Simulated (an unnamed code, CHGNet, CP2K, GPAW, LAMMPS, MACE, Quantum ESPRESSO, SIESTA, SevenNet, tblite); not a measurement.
# CP2K on glassy 73SiO2-27K2O (mol %) (90 atoms): settings against a plane-wave reference

Aim: run glassy 73SiO2-27K2O (mol %) (90 atoms) in CP2K and see how near its forces come to a plane-wave reference.

Method: the method is named at each step, in CP2K 2026.2.

## (1) The structure

The cell holds 90 atoms: 22 Si, 16 K and 52 O. Cell: a = 11.429 Å, b = 11.429 Å, c = 11.429 Å, α = 90.0°, β = 90.0°, γ = 90.0°. 90 atoms (22 Si, 16 K, 52 O) placed at random at 2.4 g/cm³, melted at 4000 K for 10 ps at fixed volume with the Morse and Coulomb pair potential with partial charges (Pedone, Malavasi, Menziani, Cormack and Segre, J. Phys. Chem. B 110, 11780 (2006)). Quenched from 4000 K to 300 K at 50 K/ps and fixed volume, held 10 ps at zero pressure.

The yardstick, on the same geometry:

| Quantity | Value |
| --- | --- |
| method | Kohn-Sham DFT, PBE, PAW, plane waves (unnamed code); cutoff 420 eV, Γ point, fermi-dirac smearing of 0.05 eV; PAW set soft_2 |
| r.m.s. force component | 1.255 eV/Å |
| longest force | 5.27 eV/Å |
| pressure | 4.491 GPa |
| gap (highest filled to lowest empty level) | 0.8224 eV |
| SCF cycles | 11 |
| time | 24 s on 4 threads of Arm Neoverse V1, shared host |
| CPU time | 91 s |

## (2) PBE, DZVP-MOLOPT-SR, 600/50 Ry, OT DIIS

Method: Kohn-Sham DFT, PBE, GTH-PBE pseudopotentials, Gaussian and plane waves, DZVP-MOLOPT-SR-GTH, orbital transformation.

File input.inp:

```
&GLOBAL
  PROJECT cell
  RUN_TYPE ENERGY_FORCE
  PRINT_LEVEL LOW
&END GLOBAL
&FORCE_EVAL
  METHOD QS
  STRESS_TENSOR ANALYTICAL
  &DFT
    BASIS_SET_FILE_NAME BASIS_MOLOPT
    POTENTIAL_FILE_NAME GTH_POTENTIALS
    &MGRID
      CUTOFF 600
      REL_CUTOFF 50
      NGRIDS 5
    &END MGRID
    &QS
      EPS_DEFAULT 1.0E-12
    &END QS
    &SCF
      SCF_GUESS ATOMIC
      EPS_SCF 1.0E-06
      MAX_SCF 30
      &OT
        MINIMIZER DIIS
        PRECONDITIONER FULL_ALL
        ENERGY_GAP 0.001
      &END OT
      &OUTER_SCF
        EPS_SCF 1.0E-06
        MAX_SCF 8
      &END OUTER_SCF
      &PRINT
        &RESTART OFF
        &END RESTART
      &END PRINT
    &END SCF
    &XC
      &XC_FUNCTIONAL PBE
      &END XC_FUNCTIONAL
    &END XC
    &PRINT
      &MULLIKEN ON
      &END MULLIKEN
      &HIRSHFELD ON
        SHAPE_FUNCTION DENSITY
      &END HIRSHFELD
      &MO_CUBES
        NHOMO 1
        NLUMO 4
        WRITE_CUBE F
      &END MO_CUBES
    &END PRINT
  &END DFT
  &SUBSYS
    &CELL
      A 11.42927 0.00000 0.00000
      B 0.00000 11.42927 0.00000
      C 0.00000 0.00000 11.42927
    &END CELL
    &TOPOLOGY
      COORD_FILE_NAME structure.xyz
      COORD_FILE_FORMAT XYZ
    &END TOPOLOGY
    &KIND Si
      BASIS_SET DZVP-MOLOPT-SR-GTH-q4
      POTENTIAL GTH-PBE-q4
    &END KIND
    &KIND K
      BASIS_SET DZVP-MOLOPT-SR-GTH-q9
      POTENTIAL GTH-PBE-q9
    &END KIND
    &KIND O
      BASIS_SET DZVP-MOLOPT-SR-GTH-q6
      POTENTIAL GTH-PBE-q6
    &END KIND
  &END SUBSYS
  &PRINT
    &FORCES ON
    &END FORCES
    &STRESS_TENSOR ON
    &END STRESS_TENSOR
  &END PRINT
&END FORCE_EVAL
```

File structure.xyz:

```xyz
90

Si 8.64853 7.52149 7.48400
Si 3.18054 11.23280 11.19623
Si 8.75242 10.56065 6.55732
Si 6.31421 7.86802 3.11253
Si 6.81573 10.71483 4.14814
Si 8.84523 2.61227 11.32298
Si 7.21781 7.52126 0.08389
Si 6.12997 10.50876 11.02353
Si 3.33872 6.86156 3.29014
Si 6.96557 3.29414 5.10820
Si 4.18483 4.92647 5.62537
Si 6.48794 0.50449 8.17867
Si 6.30016 3.35312 9.66642
Si 7.02317 1.77519 2.23659
Si 2.17453 4.50485 1.77371
Si 4.44656 2.58256 0.65547
Si 6.06151 6.31033 9.03381
Si 4.37432 10.55882 6.17306
Si 10.14542 7.51429 10.31880
Si 9.40640 5.16397 5.43187
Si 3.98722 7.55840 7.33439
Si 11.35212 4.54839 10.91027
K 10.37321 2.90418 3.19585
K 1.12521 9.52824 8.80008
K 3.11230 2.09670 8.34691
K 0.17270 1.10875 8.58052
K 2.52610 8.08655 0.10503
K 1.02589 5.77430 4.85138
K 1.05961 2.25877 5.46902
K 2.83789 10.38806 3.10030
K 9.08353 10.39206 9.76563
K 9.08421 2.96624 7.83374
K 0.97937 5.32604 7.71361
K 8.09387 5.17312 2.06447
K 10.83666 11.16365 0.63947
K 0.96932 9.25771 5.68583
K 3.70777 2.24894 4.04768
K 11.27555 7.81248 2.12104
O 8.09169 10.65425 5.05859
O 3.62685 1.28339 0.36231
O 7.08980 1.90400 5.86242
O 9.87798 5.71898 3.99144
O 6.33159 2.04653 8.66922
O 10.21274 10.96776 6.64223
O 8.08712 4.27020 5.46102
O 4.42221 8.95358 6.75653
O 10.05844 3.74926 0.24470
O 4.57639 10.35263 11.33566
O 11.00730 8.75494 10.74854
O 5.16500 0.10904 7.25587
O 6.13729 4.69697 8.85894
O 2.95938 11.16354 5.71086
O 7.18787 2.98933 3.44558
O 3.48753 3.59279 1.32900
O 9.62367 7.63087 8.86248
O 8.37491 2.18082 1.42477
[... 30 atom lines left out ...]
O 4.74292 7.19233 8.73265
O 0.23099 3.65554 9.70471
O 3.72308 5.64549 4.19911
O 8.86660 7.35314 11.28092
```

Launch:

```bash
OMP_NUM_THREADS=1 mpirun -np 4 cp2k.psmp -i input.inp > output.txt
```

Numbers of over 12 decimals in the logs are rounded to 6 here.

What it wrote:

```text
CP2K| version string:                                       CP2K version 2026.2
 CP2K| Input file name                                                 input.inp
 GLOBAL| Basis set file name                                        BASIS_MOLOPT
 GLOBAL| Potential file name                                      GTH_POTENTIALS
 GLOBAL| Run type                                                   ENERGY_FORCE
 GLOBAL| Total number of message passing processes                             4
 GLOBAL| Number of threads for this process                                    1
 TOTAL NUMBERS AND MAXIMUM NUMBERS
  Total number of            - Atomic kinds:                                   3
                             - Atoms:                                         90
                             - Shell sets:                                    90
                             - Shells:                                       466
                             - Primitive Cartesian functions:                444
                             - Cartesian basis functions:                   1276
                             - Spherical basis functions:                   1186
  Maximum angular momentum of- Orbital basis functions:                        2
                             - Local part of the GTH pseudopotential:          2
                             - Non-local part of the GTH pseudopotential:      3
 SCF PARAMETERS         Density guess:                                    ATOMIC
                        max_scf:                                              30
                        eps_scf:                                        1.00E-06
                        Outer loop SCF in use
                        eps_scf                                         1.00E-06
                        max_scf                                                8
 Extrapolation method: initial_guess
 Number of electrons:                                                        544
[... lines left out ...]
  Step     Update method    Convergence         Total energy    Change
[... lines left out ...]
  Total energy:                                             -1376.474390
[... lines left out ...]
  Preconditioner : FULL_ALL            : diagonalization, state selective
  Precond_solver : DEFAULT
  stepsize       :    0.15000000                  energy_gap     :    0.00100000
  eps_taylor     :   0.10000E-15                  max_taylor     :             4
  ----------------------------------- OT ---------------------------------------
  Step     Update method    Convergence         Total energy    Change
[...]
6 OT DIIS     0.15E+00      -     0.00000134     -1376.4783290363 -1.84E-07
     7 OT DIIS     0.15E+00      -     0.00000060     -1376.4783290684 -3.21E-08
  *** SCF run converged in     7 steps ***
  Electronic density on regular grids:       -543.9999999999        0.0000000001
  Core density on regular grids:              543.9999999997       -0.0000000003
  Total charge density on r-space grids:       -0.0000000002
  Total charge density g-space grids:          -0.0000000002
  Overlap energy of the core charge distribution:               1.64667e-06
  Self energy of the core charge distribution:              -3299.025727
  Core Hamiltonian energy:                                    895.480568
  Hartree energy:                                            1311.894983
  Exchange-correlation energy:                               -284.828155
  Total energy:                                             -1376.478329
  outer SCF iter =    2 RMS gradient =   0.60E-06 energy =      -1376.4783290684
  outer SCF loop converged in   2 iterations or   37 steps
 !-----------------------------------------------------------------------------!
                     Mulliken Population Analysis
 #  Atom  Element  Kind  Atomic population                           Net charge
       1     Si       1          3.165870                              0.834130
       2     Si       1          3.342229                              0.657771
       3     Si       1          3.295684                              0.704316
[...]
89     O        3          6.456650                             -0.456650
      90     O        3          6.505739                             -0.505739
 # Total charge                            544.000000                  0.000000
 !-----------------------------------------------------------------------------!
 !-----------------------------------------------------------------------------!
                           Hirshfeld Charges
  #Atom  Element  Kind  Ref Charge     Population                    Net charge
      1       Si     1       4.000          3.430                         0.570
      2       Si     1       4.000          3.597                         0.403
      3       Si     1       4.000          3.529                         0.471
[...]
89       O      3       6.000          6.263                        -0.263
     90       O      3       6.000          6.280                        -0.280
  Total Charge                                                           -0.000
 !-----------------------------------------------------------------------------!
  Eigenvalues of the occupied subspace spin            1
      -1.06060067     -1.05622938     -1.04154785     -1.03071600
      -1.01931834     -1.01283910     -1.01123120     -1.01013891
      -1.00971470     -1.00891502     -1.00123013     -0.99264066
[...]
0.11751306      0.12251790      0.14090831      0.15111990
 Fermi Energy [eV] :    4.112182
  Using OT eigensolver for additional unoccupied orbitals spin            1
  Lowest Eigenvalues of the unoccupied subspace spin            1
 WARNING : did not converge in ot_eigensolver
 number of iterations          299  exceeded maximum
 current gradient / target gradient   2.5200780941092734E-005  /    1.0000000000000001E-005
       0.17427105      0.21325777      0.23069551      0.24727327
 HOMO - LUMO gap [eV] :    0.629975
 ENERGY| Total FORCE_EVAL ( QS ) energy [hartree]          -1376.478329
 FORCES| Atomic forces [hartree/bohr]
 FORCES|   Atom     x               y               z               |f|
 FORCES|      1 -6.82027374E-03 -1.73053750E-02  2.62041504E-02   3.21348664E-02
 FORCES|      2  3.79340263E-03  1.52364704E-02 -2.20367733E-02   2.70584425E-02
 FORCES|      3 -3.99569586E-02 -3.14687688E-03 -4.68389795E-02   6.16469900E-02
[...]
FORCES|     89  3.35959749E-03 -4.58890074E-02  1.72539393E-02   4.91404753E-02
 FORCES|     90 -2.56862055E-02 -2.68340388E-03  2.76817770E-02   3.78584546E-02
 FORCES| Sum     7.48088869E-03  3.23591606E-03 -3.59090606E-04
 FORCES| Total atomic force                                       8.15866376E-03
 STRESS| Analytical stress tensor [bar]
 STRESS|                        x                   y                   z
 STRESS|      x        3.92818303031E+04   7.14872935483E+03  -9.59111591060E+02
 STRESS|      y        7.14872935483E+03   3.84866773243E+04  -5.45788480760E+03
 STRESS|      z       -9.59111591060E+02  -5.45788480760E+03   5.92350062376E+04
 STRESS| 1/3 Trace                                             4.56678379550E+04
```

Banners, paths, timers and routine set-up lines are dropped from the logs unmarked, and long logs keep their key lines alone; longer cuts are marked.

The solver for the empty levels stopped short of its threshold, so the gap is rough.

Compared with the plane-wave run:

| Property | Result |
| --- | --- |
| r.m.s. force component | 1.261 eV/Å |
| r.m.s. difference of force components | 102.6 meV/Å |
| longest difference of force vectors | 609.6 meV/Å |
| force difference over r.m.s. force | 8.172 % |
| slope of forces against the reference's | 1.001 |
| correlation of force components | 0.9967 |
| gap (highest filled to lowest empty level) | 0.63 eV |
| gap difference | -0.1924 eV |
| pressure | 4.567 GPa |
| pressure difference | 0.076 GPa |

Length of the force difference by element (eV/Å):

```csv
element,atoms,mean,most
K,16,0.061,0.10
O,52,0.13,0.27
Si,22,0.25,0.61
```

The surroundings of O73, whose charge lies farthest from its element's mean, nearest first, numbered as they follow in the input and with coordinates relative to it.

```csv
atom,x,y,z,distance (Å),Hirshfeld charge (e),Fx,Fy,Fz (eV/Å)
O73,0.00,0.00,0.00,0.00,-0.48,-1.25,-0.89,1.17
Si2,1.11,0.62,-0.94,1.58,0.40,0.20,0.78,-1.13
K30,0.77,-0.22,2.39,2.52,0.41,0.91,-0.33,-0.02
O69,0.57,0.78,-2.45,2.63,-0.47,-0.52,0.14,-0.44
K27,0.46,-2.53,-0.60,2.64,0.44,0.56,-0.31,-0.28
O40,1.56,2.10,-0.35,2.64,-0.28,-1.32,-1.15,-0.13
O48,2.51,-0.26,-0.80,2.64,-0.29,-2.43,-1.41,0.46
K35,-2.66,0.55,-0.07,2.72,0.48,0.30,0.22,0.21
O49,-2.49,-1.86,-1.39,3.40,-0.45,1.10,1.14,0.64
```

Forces lie 8.2 % from the reference's.

## (3) PBE, TZVP-UZH, 600/50 Ry, OT DIIS

Method: Kohn-Sham DFT, PBE, GTH-PBE pseudopotentials, Gaussian and plane waves, TZVP-MOLOPT (UZH set), orbital transformation.

input.inp, as its differences from that of step 2:

```diff
@@ -9,4 +9,4 @@
   &DFT
-    BASIS_SET_FILE_NAME BASIS_MOLOPT
-    POTENTIAL_FILE_NAME GTH_POTENTIALS
+    BASIS_SET_FILE_NAME BASIS_MOLOPT_UZH
+    POTENTIAL_FILE_NAME POTENTIAL_UZH
     &MGRID
@@ -65,3 +65,3 @@
     &KIND Si
-      BASIS_SET DZVP-MOLOPT-SR-GTH-q4
+      BASIS_SET TZVP-MOLOPT-PBE-GTH-q4
       POTENTIAL GTH-PBE-q4
@@ -69,3 +69,3 @@
     &KIND K
-      BASIS_SET DZVP-MOLOPT-SR-GTH-q9
+      BASIS_SET TZVP-MOLOPT-PBE-GTH-q9
       POTENTIAL GTH-PBE-q9
@@ -73,3 +73,3 @@
     &KIND O
-      BASIS_SET DZVP-MOLOPT-SR-GTH-q6
+      BASIS_SET TZVP-MOLOPT-PBE-GTH-q6
       POTENTIAL GTH-PBE-q6
```

structure.xyz is that of step 2.

What it wrote:

```text
CP2K| version string:                                       CP2K version 2026.2
 CP2K| Input file name                                                 input.inp
 GLOBAL| Basis set file name                                    BASIS_MOLOPT_UZH
 GLOBAL| Potential file name                                       POTENTIAL_UZH
 GLOBAL| Run type                                                   ENERGY_FORCE
 GLOBAL| Total number of message passing processes                             4
 GLOBAL| Number of threads for this process                                    1
 TOTAL NUMBERS AND MAXIMUM NUMBERS
  Total number of            - Atomic kinds:                                   3
                             - Atoms:                                         90
[... lines left out ...]
 Number of electrons:                                                        544
[... lines left out ...]
  Step     Update method    Convergence         Total energy    Change
[... lines left out ...]
  Total energy:                                             -1376.739917
[... lines left out ...]
  Step     Update method    Convergence         Total energy    Change
[... lines left out ...]
  *** SCF run converged in     6 steps ***
[... lines left out ...]
  Total energy:                                             -1376.742771
[... lines left out ...]
  outer SCF loop converged in   2 iterations or   36 steps
[... lines left out ...]
  Eigenvalues of the occupied subspace spin            1
      -1.04036400     -1.03634208     -1.02284938     -1.01242200
      -1.00069488     -0.99539366     -0.99335539     -0.99184477
      -0.99139235     -0.99057934     -0.98356704     -0.97484325
[...]
0.11744332      0.12208266      0.13858115      0.14881389
 Fermi Energy [eV] :    4.049432
  Using OT eigensolver for additional unoccupied orbitals spin            1
  Lowest Eigenvalues of the unoccupied subspace spin            1
 WARNING : did not converge in ot_eigensolver
 number of iterations          299  exceeded maximum
 current gradient / target gradient   5.7426417868437730E-005  /    1.0000000000000001E-005
       0.17471296      0.21361350      0.23092186      0.24896125
 HOMO - LUMO gap [eV] :    0.704749
 ENERGY| Total FORCE_EVAL ( QS ) energy [hartree]          -1376.742771
 FORCES| Atomic forces [hartree/bohr]
 FORCES|   Atom     x               y               z               |f|
 FORCES|      1 -5.75603274E-03 -1.60069608E-02  2.84400428E-02   3.31389610E-02
 FORCES|      2  6.68054656E-03  1.73918977E-02 -1.95235113E-02   2.69865763E-02
 FORCES|      3 -4.40116082E-02 -6.13630131E-03 -4.66662376E-02   6.44392239E-02
[...]
FORCES|     89  3.51611629E-03 -4.46536811E-02  1.88909522E-02   4.86125744E-02
 FORCES|     90 -2.64205942E-02 -2.04402413E-03  2.67197712E-02   3.76320609E-02
 FORCES| Sum     7.40924815E-03  3.35242802E-03 -2.53580499E-04
 FORCES| Total atomic force                                       8.13634039E-03
 STRESS| Analytical stress tensor [bar]
 STRESS|                        x                   y                   z
 STRESS|      x        3.75007574317E+04   7.31718241578E+03  -1.09823806252E+03
 STRESS|      y        7.31718241578E+03   3.53300550340E+04  -4.90904869174E+03
 STRESS|      z       -1.09823806252E+03  -4.90904869174E+03   5.72145508017E+04
 STRESS| 1/3 Trace                                             4.33484544225E+04
```

The solver for the empty levels stopped short of its threshold, so the gap is rough.

Numbers from this run, and their distance from the reference:

```
r.m.s. force component                           : 1.251 eV/Å
r.m.s. difference of force components            : 48.21 meV/Å
longest difference of force vectors              : 221.2 meV/Å
force difference over r.m.s. force               : 3.841 %
slope of forces against the reference's          : 0.996
correlation of force components                  : 0.9993
gap (highest filled to lowest empty level) : 0.7047 eV
gap difference                                   : -0.1177 eV
pressure                                         : 4.335 GPa
pressure difference                              : -0.156 GPa
```

Against the first run (8.2 %), the force difference from the reference is 3.8 %, with 1546 basis functions against 1186; this set comes with other potentials too, so the change isn't the basis's alone.

[end of part 1 of 2]

[Also dropped from logs without a mark: logging warnings of Python, and SIESTA's first energy breakdown and zero terms.]

[Logs are printed without paths, hosts, clocks, repeated set-up lines and the standing remarks that a program may print on its own settings, such as how far it seeks lower states.]

[Hosts, paths, dates, database ids (printed as entryN), source tags and the programs' standing remarks are cut or masked in the printed files.]

[This study's Quantum ESPRESSO runs used version 7.5.]
